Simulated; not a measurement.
Wanted: a large anisotropy of ε∞ with the onset over 2 eV, as computed with an electronic-structure code, LDA, independent particles, without spin-orbit coupling.

**Question.** Which candidate fits best?
A. GaAs (F-43m)
B. SnSe (Pnma)
C. RbScS2 (R-3m)
D. BP (F-43m)
E. BaTiO3 (P4mm)

**Answer.** C. RbScS2: onset 2.33 eV, n(1550 nm) = 2.72, ε∞ 7.12/6.16; SnSe: onset 1.09 eV, n(1550 nm) = 4.69, ε∞ 19.17/25.40/23.13; BP: onset 3.38 eV, n(1550 nm) = 3.13, ε∞ 9.64; BaTiO3: onset 2.01 eV, n(1550 nm) = 2.66, ε∞ 6.88/6.64; GaAs: onset 0.52 eV, n(1550 nm) = 4.03, ε∞ 15.88. Onset means α over 10⁴ cm⁻¹ along the first axis, or the direct gap if that lies higher, at a semilocal gap, which is as a rule too small; an indirect gap lets a real crystal absorb weakly lower down.

Wall times in the study that this comes from, which may hold more runs than are used here (cutoff 420 eV), on shared hosts:

| run | level | formula | atoms | k-mesh | dense mesh | hardware | wall time |
| --- | --- | --- | --- | --- | --- | --- | --- |
| SCF and optical response | LDA | SnSe | 8 | 2×5×5 | 4×6×6 | 4 threads of Arm Neoverse V1 | 7.3 min |
| SCF and bands | PBE | BP | 2 | 8×8×8 | – | 2 threads of Arm Neoverse V1 | 1.6 s |
| SCF and optical response | LDA | BP | 2 | 8×8×8 | 11×11×11 | 2 threads of Arm Neoverse V1 | 7.4 s |
| SCF and bands | PBE | RbScS2 | 4 | 7×7×7 | – | 4 threads of Arm Neoverse V1 | 5.9 s |
| SCF and optical response | LDA | RbScS2 | 4 | 7×7×7 | 8×8×8 | 4 threads of Arm Neoverse V1 | 70 s |
| SCF and bands | PBE | BaTiO3 | 5 | 6×6×6 | – | 4 threads of Intel Xeon Platinum 8559C (Emerald Rapids) | 2.2 s |
| SCF and optical response | LDA | BaTiO3 | 5 | 6×6×6 | 6×6×6 | 4 threads of Intel Xeon Platinum 8559C (Emerald Rapids) | 19 s |
| SCF and bands | PBE | GaAs | 2 | 7×7×7 | – | 4 threads of Intel Xeon Platinum 8488C (Sapphire Rapids) | 2.3 s |
| SCF and optical response | LDA | GaAs | 2 | 7×7×7 | 8×8×8 | 4 threads of Intel Xeon Platinum 8488C (Sapphire Rapids) | 10 s |
